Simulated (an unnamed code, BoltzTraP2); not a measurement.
# Band extrema and thermoelectric coefficients of GeI2

Aim: where do the bands of GeI2 have their extrema, how heavy are electrons and holes, and what Seebeck coefficient follows?

Main program and level: unnamed code; DFT PBEsol, scalar-relativistic, plane waves, PAW.

Report form: the programs' logs are mostly left out.

The database entry behind the starting cell has ideal inner coordinates that were not refined, so it need not match the best structure at ambient conditions.

## 1. Starting point

Symmetry: P-3m1, No. 164, trigonal system. Conventional cell: a = 4.130 Å, b = 4.130 Å, c = 6.790 Å, α = 90.00°, β = 90.00°, γ = 120.00°. Ge has 6 I at 2.93 Å nearest. Nearest to I lie 3 Ge at 2.93 Å. Farther neighbours and most contacts between anions are not listed.

## 2. A first look on a coarse mesh

A coarse mesh with broad smearing shows cheaply whether there is a gap and how far the cell is from rest. The later settings follow from it.

Input file input.yaml:

```yaml
crystal:
  lattice:
    - [4.13, 0.0, 0.0]
    - [-2.065, 3.576685, 0.0]
    - [0.0, 0.0, 6.79]
  atoms:
    - { symbol: Ge, position: [0.0, 0.0, 0.0] }
    - { symbol: I, position: [0.333333, 0.666667, 0.25] }
    - { symbol: I, position: [0.666667, 0.333333, 0.75] }
kpoints:
  mp_grid: { grid: [6, 6, 4] }
hamiltonian:
  xc: pbesol
scf:
  occupations: { method: gaussian, width: 0.1 }
output:
  forces: true
  stress: true
  eigenvalues: true
```

Started as:

```console
$ dft run input.yaml --threads 2 --pin off --max-ram 5120MiB --backend cpu --events-out ev --progress --plain --runs-dir out
```

Elapsed: 2.2 s, on 2 threads of Arm Neoverse V2, shared host; peak memory 0.38 GiB; 3.7 s of CPU time.

Numbers from this step:

```yaml
free_energy: -19119.0482 eV
pressure: 1.806 GPa
energy_per_atom: -6373.0161 eV
volume_per_atom: 33.43 Å³
vbm_k: 0, 0.1667, -0.25
cbm_k: 0, 0, -0.5
gap_on_the_ground_state_mesh: 1.772 eV
direct_gap_on_the_ground_state_mesh: 1.856 eV
```

Force by atom:

| atom | x (eV/Å) | y (eV/Å) | z (eV/Å) | size |
| --- | --- | --- | --- | --- |
| Ge1 | 0.000 | 0.000 | 0.000 | 0.000 |
| I2 | 0.000 | 0.000 | 0.294 | 0.294 |
| I3 | 0.000 | 0.000 | -0.294 | 0.294 |

The cell starts compressed (1.8 GPa), and the mesh shows a gap of 1.77 eV.

## 3. Relaxation

Gaps and masses hang on the geometry, which is therefore relaxed at this level first.

input.yaml, the sections that differ from step 2:

```yaml
kpoints:
  mp_grid: { grid: [9, 9, 4] }
scf:
  occupations: { method: gaussian, width: 0.02 }
output:
  forces: true
  stress: true
  eigenvalues: true
  write_density: true
  write_potential: true
  elf: true
  volumetric_format: npy
relax:
  adjacent_minimum: "off"
  f_tol: 0.005
  max_steps: 80
  cell: { stress_tol: 0.05 }
# crystal, hamiltonian: as in step 2
```

The job ended after 19 s (2 threads; peak memory 0.44 GiB).

Relaxation path:

| step | energy less that of the first step (eV) | largest force component (eV/Å) | pressure (GPa) | volume (Å³) |
| --- | --- | --- | --- | --- |
| 1 | 0.0000 | 0.2866 | 1.78 | 100.30 |
| 2 | -0.0227 | 0.1326 | -0.22 | 103.64 |
| 3 | -0.0270 | 0.0044 | -0.04 | 105.42 |
| 4 | -0.0272 | 0.0005 | 0.00 | 105.16 |
| 5* | -0.0278 | 0.0005 | -0.01 | 105.16 |

Relaxation steps marked * repeat the geometry before them on a plane-wave basis chosen anew for their cell, so energy and pressure can jump there.

Forces are held to the 12 operations that the run works with; a distortion that breaks them can't arise in this run.

| conventional cell, symmetrised | before | after | change |
| --- | --- | --- | --- |
| a (Å) | 4.130 | 4.199 | +1.7 % |
| b (Å) | 4.130 | 4.199 | +1.7 % |
| c (Å) | 6.790 | 6.887 | +1.4 % |
| volume (Å³/atom) | 33.43 | 35.05 | +4.8 % |

Final coordinates:

```xyz
3
Lattice="4.1990 0.0000 0.0000 -2.0995 3.6365 0.0000 0.0000 0.0000 6.8868" Properties=species:S:1:pos:R:3 pbc="T T T"
Ge    0.0000    0.0000    0.0000
I     0.0000    2.4243    1.7289
I     2.0995    1.2122    5.1579
```

Numbers from this step:

| Property | Result |
| --- | --- |
| free energy | -19119.0793 eV |
| pressure | -0.006128 GPa |
| energy per atom | -6373.0264 eV |
| volume per atom | 35.05 Å³ |
| VBM k | 0, 0.1111, -0.5 |
| gap on the ground-state mesh | 1.852 eV |
| direct gap on the ground-state mesh | 1.899 eV |

ELF in the ac plane at fractional y = 0.333, with atoms of I within 0.2 Å of it. It is the smooth field of the valence electrons, not physical close to the nuclei.

Values, 22 rows by 14 columns, each cell a mean:
```
0.24 0.30 0.34 0.32 0.25 0.21 0.27 0.40 0.54 0.59 0.56 0.47 0.30 0.21
0.24 0.24 0.27 0.25 0.24 0.30 0.51 0.63 0.66 0.65 0.66 0.65 0.55 0.37
0.32 0.19 0.16 0.17 0.27 0.48 0.67 0.65 0.60 0.57 0.59 0.63 0.67 0.58
0.45 0.20 0.10 0.13 0.38 0.63 0.66 0.60 0.45 0.37 0.42 0.55 0.65 0.68
0.56 0.24 0.08 0.13 0.48 0.69 0.64 0.53 0.26 0.27 0.24 0.43 0.63 0.69
0.61 0.27 0.06 0.14 0.53 0.71 0.65 0.53 0.25 0.43 0.25 0.40 0.63 0.70
0.60 0.25 0.05 0.12 0.52 0.72 0.68 0.60 0.39 0.29 0.35 0.53 0.67 0.73
0.52 0.18 0.04 0.08 0.43 0.69 0.74 0.69 0.63 0.58 0.61 0.67 0.72 0.74
0.32 0.09 0.02 0.04 0.25 0.53 0.73 0.75 0.72 0.71 0.72 0.74 0.74 0.64
0.10 0.03 0.02 0.02 0.08 0.23 0.51 0.68 0.75 0.76 0.75 0.72 0.56 0.34
0.03 0.04 0.05 0.04 0.03 0.05 0.14 0.28 0.44 0.50 0.46 0.35 0.17 0.07
0.08 0.16 0.22 0.19 0.10 0.05 0.04 0.06 0.11 0.14 0.12 0.07 0.04 0.04
0.33 0.48 0.56 0.53 0.37 0.21 0.07 0.03 0.02 0.02 0.02 0.02 0.05 0.14
0.57 0.68 0.71 0.70 0.61 0.44 0.18 0.06 0.02 0.01 0.02 0.04 0.14 0.34
0.68 0.74 0.75 0.75 0.70 0.58 0.31 0.11 0.03 0.02 0.02 0.06 0.25 0.49
0.70 0.73 0.73 0.73 0.72 0.63 0.37 0.15 0.04 0.02 0.03 0.08 0.30 0.54
0.68 0.71 0.71 0.71 0.70 0.60 0.36 0.15 0.04 0.02 0.03 0.09 0.30 0.52
0.60 0.66 0.68 0.68 0.62 0.51 0.28 0.12 0.03 0.02 0.03 0.07 0.23 0.42
0.45 0.54 0.58 0.57 0.48 0.36 0.18 0.08 0.03 0.02 0.02 0.05 0.15 0.29
0.30 0.39 0.44 0.42 0.33 0.22 0.11 0.05 0.03 0.02 0.02 0.04 0.09 0.17
0.25 0.33 0.37 0.36 0.27 0.17 0.09 0.06 0.06 0.07 0.06 0.06 0.08 0.13
0.24 0.32 0.36 0.34 0.27 0.18 0.12 0.13 0.20 0.24 0.22 0.16 0.12 0.14
```
Columns run along a (4.2 Å), rows up along c (6.9 Å). Atoms in or near the plane, at fractional coordinates: I at (0.67, 0.75).

Valence density in the ac plane at fractional y = 0.333, with atoms of I within 0.2 Å of it. It is the smooth field of the valence electrons, not physical close to the nuclei.

Ten steps, logarithmic in the rise over the least value, from '0' (0 e/Å³) to '9' (17 e/Å³), each cell a mean:
```
11111111111110
11111112222211
10001123344321
10001134677532
10001235899732
10001236999742
10001134788632
00000123455321
00000012333211
00000001111100
00000000000000
00000000000000
00000000000000
01110000000000
11111100000000
12221100000001
12221100000001
12221100000001
11211100000000
11111000000000
11111000000000
11111000000000
```
Columns run along a (4.2 Å), rows up along c (6.9 Å). Atoms in or near the plane, at fractional coordinates: I at (0.67, 0.75).

Electrostatic potential energy in the ac plane at fractional y = 0.333, with atoms of I within 0.2 Å of it. With pseudopotentials it is smooth inside the atoms' cores, unlike the true potential.

Ten even steps from '0' (-13 eV) to '9' (11 eV), each cell a mean:
```
87778888888888
88788887555688
88888863000257
89998730243026
89998710899305
89998611999404
89999720586115
99999851000047
99999986323578
99999998877899
99999999999999
99999999999999
99999999999999
98889999999999
88778999999999
87677899999999
87667899999998
87778899999999
88778899999999
88778899999999
87778899999998
87778899999998
```
Columns run along a (4.2 Å; values clipped at the 3rd and 97th percentile), rows up along c (6.9 Å). Atoms in or near the plane, at fractional coordinates: I at (0.67, 0.75).

## 4. Tight relaxation

The runs that follow take small differences, which need a base closer to rest than an ordinary relaxation gives.

Input file input.yaml:

```yaml
crystal:
  lattice:
    - [4.1990286314, 0.0, 0.0]
    - [-2.0995143157, 3.636465466, 0.0]
    - [0.0, 0.0, 6.8868498365]
  atoms:
    - { symbol: Ge, position: [0.0, 0.0, 0.0] }
    - { symbol: I, position: [0.3333333333, 0.6666666667, 0.2510442112] }
    - { symbol: I, position: [0.6666666667, 0.3333333333, 0.7489557888] }
kpoints:
  mp_grid: { grid: [9, 9, 4] }
hamiltonian:
  xc: pbesol
scf:
  occupations: { method: fixed }
output:
  forces: true
  stress: true
  eigenvalues: true
relax:
  adjacent_minimum: "off"
  f_tol: 0.001
  max_steps: 60
  cell: { stress_tol: 0.01 }
```

Elapsed: 18 s, on 2 threads; peak memory 0.43 GiB; 35 s of CPU time.

Relaxation path:

| step | energy less that of the first step (eV) | largest force component (eV/Å) | pressure (GPa) | volume (Å³) |
| --- | --- | --- | --- | --- |
| 1 | 0.0000 | 0.0005 | -0.01 | 105.16 |
| 2 | 0.0000 | 0.0014 | 0.00 | 105.14 |
| 3 | 0.0000 | 0.0026 | 0.02 | 105.24 |
| 4 | 0.0000 | 0.0002 | 0.00 | 105.28 |
| 5* | 0.0000 | 0.0002 | 0.00 | 105.28 |

Relaxation steps marked * repeat the geometry before them on a plane-wave basis chosen anew for their cell, so energy and pressure can jump there.

The run keeps the 12 symmetry operations that it works with, so distortions that break them were not tested.

| conventional cell, symmetrised | before | after | change |
| --- | --- | --- | --- |
| a (Å) | 4.199 | 4.195 | -0.1 % |
| b (Å) | 4.199 | 4.195 | -0.1 % |
| c (Å) | 6.887 | 6.908 | +0.3 % |
| volume (Å³/atom) | 35.05 | 35.09 | +0.1 % |

Final coordinates:

```
Ge I
1.0
     4.19521    0.00000    0.00000
    -2.09761    3.63316    0.00000
     0.00000    0.00000    6.90761
Ge I
1 2
Direct
  0.00000 0.00000 0.00000
  0.33333 0.66667 0.25065
  0.66667 0.33333 0.74935
```

Numbers from this step:

```
pressure                            : 0.002192 GPa
volume per atom                     : 35.09 Å³
gap on the ground-state mesh        : 1.856 eV
direct gap on the ground-state mesh : 1.909 eV
```

The cell grew by 0.1 % in volume.

## 5. Band mesh and path

Transport needs the bands over the whole zone. They are solved at fixed density on 18×18×8 points, with empty bands.

Input file input.yaml:

```yaml
crystal:
  lattice:
    - [4.1952123203, 0.0, 0.0]
    - [-2.0976061602, 3.6331604437, 0.0]
    - [0.0, 0.0, 6.9076057737]
  atoms:
    - { symbol: Ge, position: [0.0, 0.0, 0.0] }
    - { symbol: I, position: [0.3333333333, 0.6666666667, 0.2506478614] }
    - { symbol: I, position: [0.6666666667, 0.3333333333, 0.7493521386] }
kpoints:
  mp_grid: { grid: [9, 9, 4] }
  band_path:
    path:
      - [[0.0, 0.0, 0.0], [0.5, 0.0, 0.0], [0.33333333, 0.33333333, 0.0], [0.0, 0.0, 0.0], [0.0, 0.0, 0.5], [0.5, 0.0, 0.5], [0.33333333, 0.33333333, 0.5], [0.0, 0.0, 0.5]]
      - [[0.5, 0.0, 0.5], [0.5, 0.0, 0.0]]
      - [[0.33333333, 0.33333333, 0.5], [0.33333333, 0.33333333, 0.0]]
    npoints: 8
hamiltonian:
  xc: pbesol
scf:
  occupations: { method: gaussian, width: 0.01 }
  n_extra_bands: 9
output:
  eigenvalues: true
  boltztrap: { nscf_kmesh: [18, 18, 8] }
checkpoint:
  read: start.run
  write: ck
  compress: false
  write_wavefunctions: false
  write_every: 100000
```

Wall time 21 s (2 threads); peak memory 0.63 GiB.

The electronic bands at the labelled points (eV, zero at the Fermi level of the run; v1 is the highest filled band, c1 the lowest empty one):

| point | v4 | v3 | v2 | v1 | c1 | c2 | c3 | c4 |
| --- | --- | --- | --- | --- | --- | --- | --- | --- |
| Γ | -2.13 | -2.03 | -2.01 | -2.01 | 1.18 | 1.75 | 1.75 | 5.39 |
| halfway | -3.07 | -2.07 | -1.85 | -1.20 | 1.51 | 2.17 | 2.55 | 4.55 |
| M | -3.55 | -2.96 | -2.03 | -1.62 | 1.54 | 2.33 | 3.52 | 3.66 |
| halfway | -3.92 | -2.87 | -2.73 | -1.52 | 2.49 | 2.49 | 3.46 | 4.37 |
| K | -4.17 | -2.99 | -2.99 | -1.69 | 3.14 | 3.14 | 3.37 | 5.46 |
| halfway | -2.81 | -2.66 | -1.98 | -1.15 | 2.08 | 2.21 | 2.50 | 5.11 |
| Γ | -2.13 | -2.03 | -2.01 | -2.01 | 1.18 | 1.75 | 1.75 | 5.39 |
| halfway | -2.21 | -1.94 | -1.94 | -1.30 | 1.05 | 1.67 | 1.67 | 5.62 |
| A | -2.24 | -1.89 | -1.89 | -0.98 | 0.93 | 1.59 | 1.59 | 5.38 |
| halfway | -2.95 | -2.87 | -2.06 | -1.38 | 1.94 | 2.33 | 2.79 | 4.62 |
| L | -3.35 | -2.59 | -2.31 | -2.07 | 2.07 | 2.19 | 2.77 | 4.08 |
| halfway | -3.81 | -2.31 | -2.22 | -1.48 | 2.16 | 2.25 | 2.61 | 4.76 |
| H | -4.43 | -2.17 | -2.17 | -1.08 | 2.05 | 2.05 | 2.73 | 6.18 |
| halfway | -3.22 | -2.47 | -2.45 | -1.06 | 1.78 | 2.71 | 2.80 | 4.77 |
| A | -2.24 | -1.89 | -1.89 | -0.98 | 0.93 | 1.59 | 1.59 | 5.38 |
| jump to L | -3.35 | -2.59 | -2.31 | -2.07 | 2.07 | 2.19 | 2.77 | 4.08 |
| halfway | -3.48 | -2.57 | -2.17 | -2.00 | 1.84 | 2.55 | 2.75 | 3.94 |
| M | -3.55 | -2.96 | -2.03 | -1.62 | 1.54 | 2.33 | 3.52 | 3.66 |
| jump to H | -4.43 | -2.17 | -2.17 | -1.08 | 2.05 | 2.05 | 2.73 | 6.18 |
| halfway | -4.31 | -2.57 | -2.57 | -1.39 | 2.58 | 2.58 | 3.05 | 5.72 |
| K | -4.17 | -2.99 | -2.99 | -1.69 | 3.14 | 3.14 | 3.37 | 5.46 |

The path shows an indirect gap of 1.85 eV (valence top between H and A, conduction bottom at A). The least direct gap is 1.91 eV.

## 6. Search between mesh points

An extremum need not lie on a mesh point. Small steps around each candidate give slope and curvature, and a Newton step moves towards the true extremum.

input.yaml, the sections that differ from step 5:

```yaml
kpoints:
  mp_grid: { grid: [9, 9, 4] }
output:
  eigenvalues: true
  eigenstates:
    kpoints:
      - [0.0, 0.166666667, -0.25]
      - [0.032075015, 0.150629159, -0.25]
      - [0.0, 0.194444444, -0.25]
      - [0.0, 0.166666667, -0.197187045]
      - [0.022680461, 0.174968291, -0.25]
      - [0.022680461, 0.135684581, -0.25]
      - [0.022680461, 0.155326436, -0.212655602]
      - [0.022680461, 0.155326436, -0.287344398]
      - [0.0, 0.186308522, -0.212655602]
      - [0.0, 0.186308522, -0.287344398]
      - [-0.032075015, 0.182704174, -0.25]
      - [0.0, 0.138888889, -0.25]
      - [0.0, 0.166666667, -0.302812955]
      - [-0.022680461, 0.158365042, -0.25]
      - [-0.022680461, 0.197648752, -0.25]
      - [-0.022680461, 0.178006897, -0.287344398]
      - [-0.022680461, 0.178006897, -0.212655602]
      - [0.0, 0.147024812, -0.287344398]
      - [0.0, 0.147024812, -0.212655602]
# crystal, hamiltonian, scf, checkpoint: as in step 5
```

Wall time 4.6 s (2 threads); peak memory 0.41 GiB; 9 s of CPU time.

## 7. Search between mesh points

input.yaml, the sections that differ from step 6:

```yaml
output:
  eigenvalues: true
  eigenstates:
    kpoints:
      - [0.0, 0.153928374, -0.289045328]
      - [0.010691672, 0.148582538, -0.289045328]
      - [0.0, 0.163187633, -0.289045328]
      - [0.0, 0.153928374, -0.27144101]
      - [0.007560154, 0.156695582, -0.289045328]
      - [0.007560154, 0.143601012, -0.289045328]
      - [0.007560154, 0.150148297, -0.276597195]
      - [0.007560154, 0.150148297, -0.301493461]
      - [0.0, 0.160475659, -0.276597195]
      - [0.0, 0.160475659, -0.301493461]
      - [-0.010691672, 0.15927421, -0.289045328]
      - [0.0, 0.144669115, -0.289045328]
      - [0.0, 0.153928374, -0.306649647]
      - [-0.007560154, 0.151161166, -0.289045328]
      - [-0.007560154, 0.164255736, -0.289045328]
      - [-0.007560154, 0.157708451, -0.301493461]
      - [-0.007560154, 0.157708451, -0.276597195]
      - [0.0, 0.147381089, -0.301493461]
      - [0.0, 0.147381089, -0.276597195]
# crystal, kpoints, hamiltonian, scf, checkpoint: as in step 6
```

Wall time 4.5 s (2 threads); peak memory 0.41 GiB.

## 8. Curvature at the band edges

The curvature is taken from levels at small steps around each extremum, in 13 directions and at two step lengths.

input.yaml, the sections that differ from step 7:

```yaml
output:
  eigenvalues: true
  eigenstates:
    kpoints:
      - [0.0, 0.0, -0.5]
      - [0.00534151, -0.002670755, -0.5]
      - [0.0, 0.004625884, -0.5]
      - [0.0, 0.0, -0.491204963]
      - [0.003777018, 0.001382485, -0.5]
      - [0.003777018, -0.005159503, -0.5]
      - [0.003777018, -0.001888509, -0.49378097]
      - [0.003777018, -0.001888509, -0.50621903]
      [... 204 more points cut here ...]
# crystal, kpoints, hamiltonian, scf, checkpoint: as in step 7
```

Elapsed: 16 s, on 2 threads; peak memory 0.57 GiB.

This step gave:

```
gap                             : 1.830 eV
least direct gap at the extrema : 1.909 eV
```

Principal masses from central differences at 0.008 and 0.03 1/Å; none where several bands meet, where no mass tensor could be fitted or where the gap at the point is too small for a parabola. Band extrema:

| band | point | k1 | k2 | k3 | valleys in the zone | degeneracy | E - E_VBM (eV) | direct gap there (eV) | m1 (m_e) | m2 (m_e) | m3 (m_e) | DOS mass of one valley (m_e) | conductivity mass (m_e) | non-parabolicity (1/eV) |
| --- | --- | --- | --- | --- | --- | --- | --- | --- | --- | --- | --- | --- | --- | --- |
| conduction | A | 0 | 0 | -0.5 | 1 | 1 | 1.83 | 1.909 | 0.192 | 0.192 | 1.24 | 0.357 | 0.267 | - |
| conduction | M | 0 | -0.5 | 0 | 3 | 1 | 2.444 | 3.165 | 0.18 | 0.508 | 3.19 | 0.663 | 0.383 | - |
| valence | (0,0.15,-0.3) | 0 | 0.1483 | -0.3034 | 6 | 1 | 0 | 2.24 | 0.326 | 1.44 | 6.56 | 1.45 | 0.766 | - |
| valence | H | 0.3333 | 0.3333 | -0.5 | 2 | 1 | -0.1817 | 3.135 | 0.507 | 1.22 | 1.22 | 0.912 | 0.832 | - |

Cartesian directions of the cell. Directional masses, by row:

| band | point | branch from the edge | offset from the edge (eV) | m along 100 (m_e) | m along 010 (m_e) | m along 001 (m_e) | m along 110 (m_e) | m along 101 (m_e) | m along 011 (m_e) | m along 111 (m_e) |
| --- | --- | --- | --- | --- | --- | --- | --- | --- | --- | --- |
| conduction | A | 1 | 0 | 0.192 | 0.192 | 1.24 | 0.192 | 0.332 | 0.332 | 0.267 |
| conduction | M | 1 | 0 | 0.18 | 2.6 | 0.527 | 0.336 | 0.268 | 1.25 | 0.419 |
| valence | (0,0.15,-0.3) | 1 | 0 | 1.4 | 0.443 | 1.03 | 0.688 | 1.21 | 3.26 | 2.31 |
| valence | H | 1 | 0 | 1.22 | 1.22 | 0.504 | 1.22 | 0.719 | 0.721 | 0.831 |

The refined gap is 1.830 eV, 26 meV under the value on the ground-state mesh, which misses an extremum. Spin–orbit coupling is left out, and with these heavy atoms it can move the edges and change the masses.

(Part 1 of 2 ends here.)

[Launcher and loader lines and one remark on files are left out of these logs.]

[Logs are printed without paths, hosts, clocks, repeated set-up lines and the standing remarks that a program may print on its own settings, such as how far it seeks lower states.]

[Hosts, paths, dates, database ids (printed as entryN), source tags and the programs' standing remarks are cut or masked in the printed files.]
